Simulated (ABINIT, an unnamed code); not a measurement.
**MgF2 (Sellaite): one start, several treatments of the self-energy**

Wanted: the gap of MgF2 (Sellaite) under several approximations, with cost.

Main program and level: ABINIT 10.8.3; PBE and many-body steps on it, plane waves.

## 1. The structure

The structure is tetragonal, space group P4_2/mnm (No. 136). Conventional cell: a = 4.625 Å, b = 4.625 Å, c = 3.052 Å, α = 90.00°, β = 90.00°, γ = 90.00°. Mg has 6 F at 1.98 to 2.00 Å nearest. F has 3 Mg at 1.98 to 2.00 Å nearest. Farther neighbours and most contacts between anions are not listed.

As a file:

```cif
data_structure
_symmetry_space_group_name_H-M 'P4_2/mnm'
_symmetry_Int_Tables_number 136
_cell_length_a 4.6250
_cell_length_b 4.6250
_cell_length_c 3.0520
_cell_angle_alpha 90.000
_cell_angle_beta 90.000
_cell_angle_gamma 90.000
_cell_volume 65.28
loop_
_atom_site_label
_atom_site_type_symbol
_atom_site_symmetry_multiplicity
_atom_site_Wyckoff_symbol
_atom_site_fract_x
_atom_site_fract_y
_atom_site_fract_z
_atom_site_occupancy
Mg1 Mg 2 a 0.00000 0.00000 0.00000 1
F1 F 4 f 0.30300 0.30300 0.00000 1
```

The cell and positions come from the Crystallography Open Database and are kept as given unless a step says otherwise.

## 2. Empty states on the mesh, 4×4×4 mesh, 226 bands

This step: ABINIT 10.8.3; DFT, PBE, plane waves, norm-conserving pseudopotentials.

The sums over transitions need many empty states on a uniform mesh; this step solves for them.

File run.abi:

```
acell 3*1.0 Angstrom
rprim 
  4.625000000000 0.000000000000 0.000000000000
  0.000000000000 4.625000000000 0.000000000000
  0.000000000000 0.000000000000 3.052000000000
ntypat 2
znucl 12 9
natom 6
typat 1 1 2 2 2 2
xred 
  0.000000000000 0.000000000000 0.000000000000
  0.500000000000 0.500000000000 0.500000000000
  0.303000000000 0.303000000000 0.000000000000
  0.197000000000 0.803000000000 0.500000000000
  0.697000000000 0.697000000000 0.000000000000
  0.803000000000 0.197000000000 0.500000000000
pp_dirpath "pseudos"
pseudos "Mg.upf, F.upf"
ecut 38
ngkpt 4 4 4
nshiftk 1
shiftk 0 0 0
kptopt 1
chksymbreak 0
irdden 1
istwfk *1
nband 226
prtvol 0
optdriver 6
gwr_task "HDIAGO"
paral_kgb 0
occopt 1
indata_prefix "in"
outdata_prefix "out"
tmpdata_prefix "tmp"
```

Run with:

```
$ OMP_NUM_THREADS=1 mpirun -n 4 abinit run.abi > log
```

What it wrote:

```text
.Version 10.8.3 of ABINIT. v10.8.2 released Aug 2026.

 Symmetries : space group P4_2/m n m (#136); Bravais tP (primitive tetrag.)
[... echo of the input left out ...]
== DATASET  1 ==================================================================
-   mpi_nproc: 4, omp_nthreads: 1 (-1 if OMP is not activated)

--- !DatasetInfo
iteration_state: {dtset: 1, }
dimensions: {natom: 6, nkpt: 18, mband: 226, nsppol: 1, nspinor: 1, nspden: 1, mpw: 4960, }
cutoff_energies: {ecut:  38.0, pawecutdg:  -1.0, }
[...]
Direct band gap semiconductor
 Fundamental gap:     7.151 (eV)
   VBM:     0.068 (eV) at k: [ 0.0000E+00,  0.0000E+00,  0.0000E+00]
   CBM:     7.219 (eV) at k: [ 0.0000E+00,  0.0000E+00,  0.0000E+00]
 Direct gap:         7.151 (eV) at k: [ 0.0000E+00,  0.0000E+00,  0.0000E+00]

== END DATASET(S) ==============================================================
================================================================================

 -outvars: echo values of variables after computation  --------
           etotal      0.0000000000E+00
            nband         226
             nkpt          18
          spgroup         136
 [... the other variables as echoed above ...]

 Calculation completed.
```

The job ended after 6.3 min (4 MPI ranks of Arm Neoverse V1, shared host; peak memory 5.5 GiB; 25 min of CPU time).

This step gave:

* gap: 7.151 eV
* k of the valence top: 0, 0, 0
* k of the conduction bottom: 0, 0, 0
* least direct gap: 7.151 eV
* k points computed: 18
* lowest point of the top converged band, above the valence top: 113.2804 eV

On this mesh the gap is 7.151 eV.

The density comes from a self-consistent run that is not shown.

## 3. Screening, 4×4×4 mesh, 103 bands, screening to 141.5 eV

The RPA dielectric matrix is built and inverted for each q.

This step: RPA screening on PBE, plane waves, norm-conserving pseudopotentials.

Edit run.abi of step 2 so:

```diff
@@ -24,10 +24,11 @@
 chksymbreak 0
-irdden 1
 istwfk *1
-nband 226
-prtvol 0
-optdriver 6
-gwr_task "HDIAGO"
-paral_kgb 0
 occopt 1
+irdwfk 1
+optdriver 3
+nband 103
+ecuteps 5.2
+inclvkb 2
+awtr 1
+symchi 1
 indata_prefix "in"
```

What it wrote:

```text
.Version 10.8.3 of ABINIT. v10.8.2 released Aug 2026.

 Symmetries : space group P4_2/m n m (#136); Bravais tP (primitive tetrag.)
[... echo of the input left out ...]
== DATASET  1 ==================================================================
-   mpi_nproc: 4, omp_nthreads: 1 (-1 if OMP is not activated)

--- !DatasetInfo
iteration_state: {dtset: 1, }
dimensions: {natom: 6, nkpt: 18, mband: 103, nsppol: 1, nspinor: 1, nspden: 1, mpw: 4960, }
cutoff_energies: {ecut:  38.0, pawecutdg:  -1.0, }
electrons: {nelect:   4.80000000E+01, charge:   0.00000000E+00, occopt:   1.00000000E+00, tsmear:   1.00000000E-02, }

 SCREENING: Calculation of the susceptibility and dielectric matrices

 Based on a program developped by R.W. Godby, V. Olevano, G. Onida, and L. Reining.
 Incorporated in ABINIT by V. Olevano, G.-M. Rignanese, and M. Torrent.
.Using double precision arithmetic ; gwpc =  8

[... cell and pseudopotentials left out ...]
--------------------------------------------------------------------------------

 ==== K-mesh for the wavefunctions ====
 Number of points in the irreducible wedge :    18
[... list of points left out ...]
 Together with 16 symmetry operations and time-reversal symmetry
 yields    64 points in the full Brillouin Zone.

 ==== Q-mesh for the screening function ====
 Number of points in the irreducible wedge :    18
[... list of points left out ...]
 Together with 16 symmetry operations and time-reversal symmetry
 yields    64 points in the full Brillouin Zone.

 setmesh: FFT mesh size selected  =    36x   36x   24
          total number of points  =        31104

 vcoul_init : cutoff-mode = AUXILIARY_FUNCTION
 q-points for optical limit:   1
     1)      0.000010    0.000020    0.000030

- screening: taking advantage of time-reversal symmetry
- Maximum band index for partially occupied states nbvw = 24
- Remaining bands to be divided among processors   nbcw = 79
- Number of bands treated by each node ~19

 Number of electrons calculated from density =   48.0000; Expected =   48.0000
 average of density, n =  0.108952
 r_s =    1.2988
 omega_plasma =   31.8401 [eV]

 calculating chi0 at frequencies [eV] :
  1    0.000000E+00    0.000000E+00
  2    0.000000E+00    3.184006E+01

--------------------------------------------------------------------------------
  q-point number  1        q = ( 0.000000, 0.000000, 0.000000) [r.l.u.]
--------------------------------------------------------------------------------
[... chi0 elements left out ...]
 For q-point:  0.000010 0.000020 0.000030
  dielectric constant =   1.9413
  dielectric constant without local fields =   2.0348

  Average fulfillment of the sum rule on Im[epsilon] for q-point    1 :     41.63  [%]
[... wings left out ...]
  q-point number  2        q = ( 0.250000, 0.000000, 0.000000) [r.l.u.]
--------------------------------------------------------------------------------
[... chi0 elements left out ...]
  Average fulfillment of the sum rule on Im[epsilon] for q-point    2 :     52.95  [%]

 [... 16 further q-points ...]
```

Elapsed: 3.3 min, on 4 MPI ranks; peak memory 2.1 GiB; 13 min of CPU time.

Numbers from this step:

* ε∞ with local fields, on this mesh, along the program's q direction: 1.941
* the same without local fields: 2.035
* plasma frequency: 31.84 eV
* plane waves in the screening matrix: 257

Local fields lower ε∞ by 5 %. On a Γ-centred mesh this coarse the value itself is usually too large, while a short band sum pulls it down.

## 4. G0W0, Godby-Needs plasmon pole

The self-energy is evaluated for the states that the input lists, and the levels follow from it, in one-shot runs by the linearised quasiparticle equation.

This step: G0W0 on PBE, plane waves, norm-conserving pseudopotentials.

Edit run.abi of step 3 so:

```diff
@@ -27,8 +27,15 @@
 irdwfk 1
-optdriver 3
+optdriver 4
 nband 103
+gwcalctyp 0
+ecutsigx 38
+symsigma 1
+nkptgw 1
+kptgw 
+  0.0000000000 0.0000000000 0.0000000000
+bdgw 
+  22 27
 ecuteps 5.2
-inclvkb 2
-awtr 1
-symchi 1
+irdscr 1
+ppmodel 1
 indata_prefix "in"
```

What it wrote:

```text
.Version 10.8.3 of ABINIT. v10.8.2 released Aug 2026.

 Symmetries : space group P4_2/m n m (#136); Bravais tP (primitive tetrag.)
[... echo of the input left out ...]
== DATASET  1 ==================================================================
-   mpi_nproc: 4, omp_nthreads: 1 (-1 if OMP is not activated)

--- !DatasetInfo
iteration_state: {dtset: 1, }
dimensions: {natom: 6, nkpt: 18, mband: 103, nsppol: 1, nspinor: 1, nspden: 1, mpw: 4960, }
cutoff_energies: {ecut:  38.0, pawecutdg:  -1.0, }
electrons: {nelect:   4.80000000E+01, charge:   0.00000000E+00, occopt:   1.00000000E+00, tsmear:   1.00000000E-02, }

 SIGMA: Calculation of the GW corrections

 Based on a program developped by R.W. Godby, V. Olevano, G. Onida, and L. Reining.
 Incorporated in ABINIT by V. Olevano, G.-M. Rignanese, and M. Torrent.
.Using double precision arithmetic ; gwpc =  8

[... cell and pseudopotentials left out ...]
--------------------------------------------------------------------------------

 ==== K-mesh for the wavefunctions ====
 Number of points in the irreducible wedge :    18
[... list of points left out ...]
 Together with 16 symmetry operations and time-reversal symmetry
 yields    64 points in the full Brillouin Zone.

 ==== Q-mesh for screening function ====
 Number of points in the irreducible wedge :    18
[... list of points left out ...]
 Together with 16 symmetry operations and time-reversal symmetry
 yields    64 points in the full Brillouin Zone.

 vcoul_init : cutoff-mode = AUXILIARY_FUNCTION
 q-points for optical limit:   1
     1)      0.000010    0.000020    0.000030
 setmesh: FFT mesh size selected  =    50x   50x   36
          total number of points  =        90000

 Number of electrons calculated from density =   48.0000; Expected =   48.0000
 average of density, n =  0.108952
 r_s =    1.2988
 omega_plasma =   31.8401 [eV]

 === KS Band Gaps ===
  >>>> For spin  1
   Minimum direct gap =   7.1515 [eV], located at k-point      :   0.0000  0.0000  0.0000
   Fundamental gap    =   7.1515 [eV], Top of valence bands at :   0.0000  0.0000  0.0000
                                       Bottom of conduction at :   0.0000  0.0000  0.0000
 SIGMA fundamental parameters:
 PLASMON POLE MODEL  1
 number of plane-waves for SigmaX                 4905
 number of plane-waves for SigmaC and W            257
 number of plane-waves for wavefunctions          4905
 number of bands                                   103
 number of independent spin polarizations            1
 number of spinorial components                      1
 number of k-points in IBZ                          18
 number of q-points in IBZ                          18
 number of symmetry operations                      16
 number of k-points in BZ                           64
 number of q-points in BZ                           64
 number of frequencies for dSigma/dE                 9
 frequency step for dSigma/dE [eV]                0.25
 number of omega for Sigma on real axis              0
 max omega for Sigma on real axis  [eV]           0.00
 zcut for avoiding poles [eV]                     0.10

 EPSILON^-1 parameters (SCR file):
 dimension of the eps^-1 matrix on file            257
 dimension of the eps^-1 matrix used               257
 number of plane-waves for wavefunctions          4905
 number of bands                                   103
 number of q-points in IBZ                          18
 number of frequencies                               2
 number of real frequencies                          1
 number of imag frequencies                          1

 matrix elements of self-energy operator (all in [eV])

 Perturbative Calculation

--- !SelfEnergy_ee
iteration_state: {dtset: 1, }
kpoint     : [   0.000,    0.000,    0.000, ]
spin       : 1
KS_gap     :    7.151
QP_gap     :   11.135
Delta_QP_KS:    3.984
data: !SigmaeeData |
     Band     E0 <VxcDFT>   SigX SigC(E0)      Z dSigC/dE  Sig(E)    E-E0       E
       22  -0.260 -23.179 -30.856   4.852   0.836  -0.196 -25.541  -2.361  -2.621
       23  -0.260 -23.179 -30.856   4.852   0.836  -0.196 -25.541  -2.361  -2.621
       24   0.068 -23.230 -31.033   4.954   0.835  -0.198 -25.608  -2.378  -2.310
       25   7.219 -11.043  -6.580  -2.680   0.901  -0.110  -9.438   1.606   8.825
       26  12.373 -10.209  -5.029  -2.981   0.899  -0.112  -8.231   1.978  14.351
       27  12.373 -10.209  -5.029  -2.981   0.899  -0.112  -8.231   1.978  14.351

== END DATASET(S) ==============================================================
================================================================================

 -outvars: echo values of variables after computation  --------
           etotal      0.0000000000E+00
            nband         103
             nkpt          18
          spgroup         136
 [... the other variables as echoed above ...]

 Calculation completed.
```

The job ended after 13 s (4 MPI ranks; peak memory 1.6 GiB; 50 s of CPU time).

Numbers from this step:

| Quantity | Value |
| --- | --- |
| G0W0 gap on the points computed | 11.13 eV |
| starting gap on the mesh | 7.151 eV |
| k of the valence top | 0, 0, 0 |
| k of the conduction bottom | 0, 0, 0 |
| Z at the valence top | 0.835 |
| Z at the conduction bottom | 0.901 |
| least direct G0W0 gap on the computed points | 11.13 eV |

The gap on the mesh goes from 7.15 eV to 11.13 eV, a correction of +3.98 eV.

## 5. G0W0, von der Linden-Horsch plasmon pole

Edit run.abi of step 4 so:

```diff
@@ -39,3 +39,3 @@
 irdscr 1
-ppmodel 1
+ppmodel 3
 indata_prefix "in"
```

What it wrote:

```text
.Version 10.8.3 of ABINIT. v10.8.2 released Aug 2026.

 Symmetries : space group P4_2/m n m (#136); Bravais tP (primitive tetrag.)
[... echo of the input left out ...]
== DATASET  1 ==================================================================
-   mpi_nproc: 4, omp_nthreads: 1 (-1 if OMP is not activated)

--- !DatasetInfo
iteration_state: {dtset: 1, }
dimensions: {natom: 6, nkpt: 18, mband: 103, nsppol: 1, nspinor: 1, nspden: 1, mpw: 4960, }
cutoff_energies: {ecut:  38.0, pawecutdg:  -1.0, }
electrons: {nelect:   4.80000000E+01, charge:   0.00000000E+00, occopt:   1.00000000E+00, tsmear:   1.00000000E-02, }

 SIGMA: Calculation of the GW corrections

 Based on a program developped by R.W. Godby, V. Olevano, G. Onida, and L. Reining.
 Incorporated in ABINIT by V. Olevano, G.-M. Rignanese, and M. Torrent.
.Using double precision arithmetic ; gwpc =  8

[... cell and pseudopotentials left out ...]
--------------------------------------------------------------------------------

 ==== K-mesh for the wavefunctions ====
 Number of points in the irreducible wedge :    18
[... list of points left out ...]
 Together with 16 symmetry operations and time-reversal symmetry
 yields    64 points in the full Brillouin Zone.

 ==== Q-mesh for screening function ====
 Number of points in the irreducible wedge :    18
[... list of points left out ...]
 Together with 16 symmetry operations and time-reversal symmetry
 yields    64 points in the full Brillouin Zone.

 vcoul_init : cutoff-mode = AUXILIARY_FUNCTION
 q-points for optical limit:   1
     1)      0.000010    0.000020    0.000030
 setmesh: FFT mesh size selected  =    50x   50x   36
          total number of points  =        90000

 Number of electrons calculated from density =   48.0000; Expected =   48.0000
[...]
number of k-points in BZ                           64
 number of q-points in BZ                           64
 number of frequencies for dSigma/dE                 9
 frequency step for dSigma/dE [eV]                0.25
 number of omega for Sigma on real axis              0
 max omega for Sigma on real axis  [eV]           0.00
 zcut for avoiding poles [eV]                     0.10

 EPSILON^-1 parameters (SCR file):
 dimension of the eps^-1 matrix on file            257
 dimension of the eps^-1 matrix used               257
 number of plane-waves for wavefunctions          4905
 number of bands                                   103
 number of q-points in IBZ                          18
 number of frequencies                               2
 number of real frequencies                          1
 number of imag frequencies                          1

 matrix elements of self-energy operator (all in [eV])

 Perturbative Calculation

--- !SelfEnergy_ee
iteration_state: {dtset: 1, }
kpoint     : [   0.000,    0.000,    0.000, ]
spin       : 1
KS_gap     :    7.151
QP_gap     :   11.312
Delta_QP_KS:    4.161
data: !SigmaeeData |
     Band     E0 <VxcDFT>   SigX SigC(E0)      Z dSigC/dE  Sig(E)    E-E0       E
       22  -0.260 -23.179 -30.856   4.736   0.905  -0.105 -25.840  -2.661  -2.921
       23  -0.260 -23.179 -30.856   4.736   0.905  -0.105 -25.840  -2.661  -2.921
       24   0.068 -23.230 -31.033   4.842   0.904  -0.106 -25.908  -2.678  -2.610
       25   7.219 -11.043  -6.580  -2.887   0.940  -0.063  -9.561   1.482   8.702
       26  12.373 -10.209  -5.029  -3.164   0.942  -0.061  -8.309   1.899  14.272
       27  12.373 -10.209  -5.029  -3.164   0.942  -0.061  -8.309   1.899  14.272

== END DATASET(S) ==============================================================
================================================================================

 -outvars: echo values of variables after computation  --------
           etotal      0.0000000000E+00
            nband         103
             nkpt          18
          spgroup         136
 [... the other variables as echoed above ...]

 Calculation completed.
```

The job ended after 7.9 s (4 MPI ranks; peak memory 1.2 GiB; 31 s of CPU time).

This step gave:

| Property | Result |
| --- | --- |
| G0W0 gap on the points computed | 11.31 eV |
| starting gap on the mesh | 7.151 eV |
| k of the valence top | 0, 0, 0 |
| k of the conduction bottom | 0, 0, 0 |
| Z at the valence top | 0.904 |
| Z at the conduction bottom | 0.94 |
| least direct G0W0 gap on the computed points | 11.31 eV |

Against G0W0 in ABINIT (4×4×4 mesh, 103 bands, screening to 141.5 eV, Godby-Needs plasmon pole), the gap moves by +0.177 eV.

## 6. G0W0, Hybertsen-Louie plasmon pole

Edit run.abi of step 5 so:

```diff
@@ -39,3 +39,3 @@
 irdscr 1
-ppmodel 3
+ppmodel 2
 indata_prefix "in"
```

What it wrote:

```text
.Version 10.8.3 of ABINIT. v10.8.2 released Aug 2026.

 Symmetries : space group P4_2/m n m (#136); Bravais tP (primitive tetrag.)
[... echo of the input left out ...]
== DATASET  1 ==================================================================
-   mpi_nproc: 4, omp_nthreads: 1 (-1 if OMP is not activated)

--- !DatasetInfo
iteration_state: {dtset: 1, }
dimensions: {natom: 6, nkpt: 18, mband: 103, nsppol: 1, nspinor: 1, nspden: 1, mpw: 4960, }
cutoff_energies: {ecut:  38.0, pawecutdg:  -1.0, }
[...]
25   7.219 -11.043  -6.580  -2.949   0.934  -0.071  -9.629   1.414   8.633
       26  12.373 -10.209  -5.029  -3.144   0.934  -0.071  -8.308   1.901  14.274
       27  12.373 -10.209  -5.029  -3.144   0.934  -0.071  -8.308   1.901  14.274

== END DATASET(S) ==============================================================
================================================================================

 -outvars: echo values of variables after computation  --------
           etotal      0.0000000000E+00
            nband         103
             nkpt          18
          spgroup         136
 [... the other variables as echoed above ...]

 Calculation completed.
```

Run time: 12 s. Hardware: 4 MPI ranks; peak memory 1.6 GiB.

Numbers from this step:

* G0W0 gap on the points computed: 11.62 eV
* starting gap on the mesh: 7.151 eV
* k of the valence top: 0, 0, 0
* k of the conduction bottom: 0, 0, 0
* least direct G0W0 gap on the computed points: 11.62 eV

Against G0W0 in ABINIT (4×4×4 mesh, 103 bands, screening to 141.5 eV, Godby-Needs plasmon pole), the gap moves by +0.481 eV.

[end of part 1 of 2]

[Paths, hosts, dates, memory and timing lines, banners, echoed tables and standing remarks are left out of the program output.]

[Logs are printed without paths, hosts, clocks, repeated set-up lines and the standing remarks that a program may print on its own settings, such as how far it seeks lower states.]

[Runs of the session that timed out or met a known fault of the program may be left out.]

[Hosts, paths, dates, database ids (printed as entryN), source tags and the programs' standing remarks are cut or masked in the printed files.]

[G0W0 gaps are taken among the corrected bands and points alone; a level outside them can change the order at an edge.]

[Where the unnamed code stands beside ABINIT at settings called matched, ABINIT's density can come from a denser mesh and the files from another edition; pairs whose starting gaps differed by over 0.03 eV were left out, so agreement reads better than it is.]
